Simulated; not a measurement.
**Magnetic state of GdTe from several starts**

Aim: find out whether GdTe carries moments, and which collinear order costs least.

Main program and level: unnamed code; LDA with U = 6 eV on Gd f; plane-wave spin-polarised DFT, collinear, default PAW files, self-consistent single point.

Report form: the programs' logs are mostly left out.

### 1. Starting point

It takes space group P-6m2 (No. 187, hexagonal). Conventional cell: a = 4.142 Å, b = 4.142 Å, c = 4.105 Å, α = 90.00°, β = 90.00°, γ = 120.00°. Gd has 6 Te at 3.15 Å nearest. Te has 6 Gd at 3.15 Å nearest. Farther neighbours and most contacts between anions are not listed.

### 2. Start 1: ferro +

The density is converged from the given moments; the state reached depends on that start.

All moments start parallel, the simplest order.

input.yaml

```yaml
crystal:
  lattice:
    - [4.1415481358, 0.0, 0.0]
    - [-2.0707740679, 3.5866858966, 0.0]
    - [0.0, 0.0, 4.10524389]
  atoms:
    - { symbol: Gd, position: [0.0, 0.0, 0.5], spin: 7.0 }
    - { symbol: Te, position: [0.66666667, 0.33333333, 0.0] }
magnetization:
  spin_polarized: true
kpoints:
  mp_grid: { grid: [8, 8, 8] }
hamiltonian:
  xc: lda
  hubbard:
    sites: [{ species: Gd, l: f, u_eff: 6.0 }]
    projectors: ortho-atomic
scf:
  occupations: { method: fermi_dirac, width: 0.05 }
  lower_state_search: "off"
checkpoint:
  write: ground.run
  compress: false
  write_wavefunctions: false
  write_every: 100000
```

On the command line:

```sh
$ dft run input.yaml --threads 4 --pin off --max-ram 8192MiB --backend cpu --events-out ev --progress --plain --runs-dir out
```

Elapsed: 5.7 s, on 4 threads of Arm Neoverse V2, shared host; peak memory 0.48 GiB.

Site moment by atom:

| atom | site moment (μB) |
| --- | --- |
| Gd1 | 7.35 |
| Te2 | -0.04 |

The run ends ferromagnetic, with moments up to 7.35 μB.

### 3. Order 2, typed as antiferro q=(0,0,1/2) +−

Wavevectors q are in fractions of the reciprocal vectors of the first cell as typed.

Now an order with opposed moments, at the same cutoff and smearing.

The cell is doubled to 4 atoms to hold this order.

input.yaml, the sections that differ from step 2:

```yaml
crystal:
  lattice:
    - [4.1415481358, 0.0, 0.0]
    - [-2.0707740679, 3.5866858966, 0.0]
    - [0.0, 0.0, 8.21048778]
  atoms:
    - { symbol: Gd, position: [0.0, 0.0, 0.25], spin: 7.0 }
    - { symbol: Gd, position: [0.0, 0.0, 0.75], spin: -7.0 }
    - { symbol: Te, position: [0.66666667, 0.33333333, 0.0] }
    - { symbol: Te, position: [0.66666667, 0.33333333, 0.5] }
kpoints:
  mp_grid: { grid: [8, 8, 4] }
# magnetization, hamiltonian, scf, checkpoint: as in step 2
```

Wall time 6.8 s (4 threads); peak memory 0.61 GiB; 26 s of CPU time.

Site moment by atom:

| atom | site moment (μB) |
| --- | --- |
| Gd1 | 7.30 |
| Gd2 | -7.30 |
| Te3 | 0.00 |
| Te4 | 0.00 |

The run ends antiferromagnetic, with moments up to 7.30 μB, 25.4 meV an atom above the first run in free energy.

### 4. Start 3: antiferro q=(0,1/2,0) +−

This order needs a doubled cell of 4 atoms.

This run holds the same structure in another cell (b 4.142 → 8.283 Å, c 8.210 → 4.105 Å).

input.yaml, the sections that differ from step 3:

```yaml
crystal:
  lattice:
    - [4.1415481358, 0.0, 0.0]
    - [-4.1415481358, 7.1733717932, 0.0]
    - [0.0, 0.0, 4.10524389]
  atoms:
    - { symbol: Gd, position: [0.0, 0.0, 0.5], spin: 7.0 }
    - { symbol: Gd, position: [0.0, 0.5, 0.5], spin: -7.0 }
    - { symbol: Te, position: [0.66666667, 0.166666665, 0.0] }
    - { symbol: Te, position: [0.66666667, 0.666666665, 0.0] }
kpoints:
  mp_grid: { grid: [8, 4, 8] }
# magnetization, hamiltonian, scf, checkpoint: as in step 3
```

Elapsed: 18 s, on 4 threads; peak memory 0.84 GiB.

Site moment by atom:

| atom | site moment (μB) |
| --- | --- |
| Gd1 | 7.17 |
| Gd2 | -7.17 |
| Te3 | -0.02 |
| Te4 | 0.02 |

The run ends antiferromagnetic, with moments up to 7.17 μB, 54.2 meV an atom above the first run in free energy.

### 5. Order 4, typed as antiferro q=(0,1/2,1/2) +−

This order needs a doubled cell of 4 atoms.

This run holds the same structure in another cell (c 4.105 → 5.831 Å, α 90.0 → 44.7°, β 90.0 → 110.8°).

input.yaml, the sections that differ from step 4:

```yaml
crystal:
  lattice:
    - [4.1415481358, 0.0, 0.0]
    - [-4.1415481358, 7.1733717932, 0.0]
    - [-2.0707740679, 3.5866858966, 4.10524389]
  atoms:
    - { symbol: Gd, position: [0.0, 0.75, 0.5], spin: 7.0 }
    - { symbol: Gd, position: [0.0, 0.25, 0.5], spin: -7.0 }
    - { symbol: Te, position: [0.66666667, 0.166666665, 0.0] }
    - { symbol: Te, position: [0.66666667, 0.666666665, 0.0] }
# magnetization, kpoints, hamiltonian, scf, checkpoint: as in step 4
```

The job ended after 13 s (4 threads; peak memory 0.78 GiB; 51 s of CPU time).

The run ends antiferromagnetic, with moments up to 7.20 μB, 50.1 meV an atom above the first run in free energy.

### 6. The states side by side

Lowest of the starts tried; no proof of the ground state. Ranking, by row:

| typed order | final state | order kept | energy over the lowest (meV an atom) | energy (meV a magnetic atom) | largest moment (μB) | net moment (μB a cell) | atoms |
| --- | --- | --- | --- | --- | --- | --- | --- |
| ferro + | ferromagnetic | yes | 0 | 0 | 7.353 | 7.834 | 2 |
| antiferro q=(0,0,1/2) +- | antiferromagnetic | yes | 25.39 | 50.78 | 7.299 | 0 | 4 |
| antiferro q=(0,1/2,1/2) +- | antiferromagnetic | yes | 50.14 | 100.3 | 7.195 | 0 | 4 |
| antiferro q=(0,1/2,0) +- | antiferromagnetic | yes | 54.23 | 108.5 | 7.173 | 0 | 4 |

### 7. Do the couplings give these energies?

Couplings from a run on the lowest state (constrained moments), for some of the shells:

| pair | distance (Å) | mean J (meV) | range within the shell (meV) |
| --- | --- | --- | --- |
| Gd–Gd | 4.11 | 1.93 | 0 |
| Gd–Gd | 4.14 | 5.78 | 0 |
| Gd–Gd | 5.83 | 1.11 | 0 |
| Gd–Gd | 7.17 | -0.146 | 0 |
| Gd–Gd | 8.21 | 0.0435 | 0 |
| Gd–Gd | 8.27 | 0.242 | 0 |
| Gd–Gd | 8.28 | -0.113 | 0 |
| Gd–Gd | 9.20 | 0.0679 | 0 |

With E = −Σ J e·e over ordered pairs, summed pair by pair out to 11.66 Å, the orders cost (meV a magnetic atom):

| typed order | self-consistent | from the couplings |
| --- | --- | --- |
| ferro + | 0.0 | 0.0 |
| antiferro q=(0,0,1/2) +- | 50.8 | 36.9 |
| antiferro q=(0,1/2,1/2) +- | 100.3 | 59.5 |
| antiferro q=(0,1/2,0) +- | 108.5 | 65.9 |

### 8. Summary of results

| Item | Value |
| --- | --- |
| lowest state found | ferromagnetic (typed ferro +) |
| largest site moment in that state | 7.35 μB |
| net moment a cell in that state | 7.83 μB |
| next state | antiferromagnetic, 50.8 meV a magnetic atom higher |

**Reading.** Of the runs that finished, the ferromagnetic state from the start «ferro +» lies lowest, with moments up to 7.35 μB, 51 meV a magnetic atom below the next, an antiferromagnetic state. The moments on Gd change by no more than 3 % between the orders, so they keep their size. The couplings rank the orders as the self-consistent runs do; the largest miss is 42.6 meV, on an order at 108 meV.

What this leaves open: Only free energies at a smearing of 0.05 eV are compared; with states at the Fermi level the differences shift at zero width. Only the starts of this study were tried, which is no proof of the ground state: further patterns and wavevectors are not in the ranking. The cell is a computed entry of a database, at its computed volume; whether it is the phase that this substance takes at low temperature was not checked, so the results belong to this structure alone. The program's own search for lower states was off in the run that this rests on. The 4f shell is half filled, so it carries no orbital moment to first order.

[Logs and program files are shortened in this print: banners, set-up blocks, solver, clock and traceback lines can be left out without a mark of their own.]

[Logs are printed without paths, hosts, clocks, repeated set-up lines and the standing remarks that a program may print on its own settings, such as how far it seeks lower states.]

[Hosts, paths, dates, database ids (printed as entryN), source tags and the programs' standing remarks are cut or masked in the printed files.]

[Where a cell is said to come from a database of computed structures, the database is the Materials Project.]
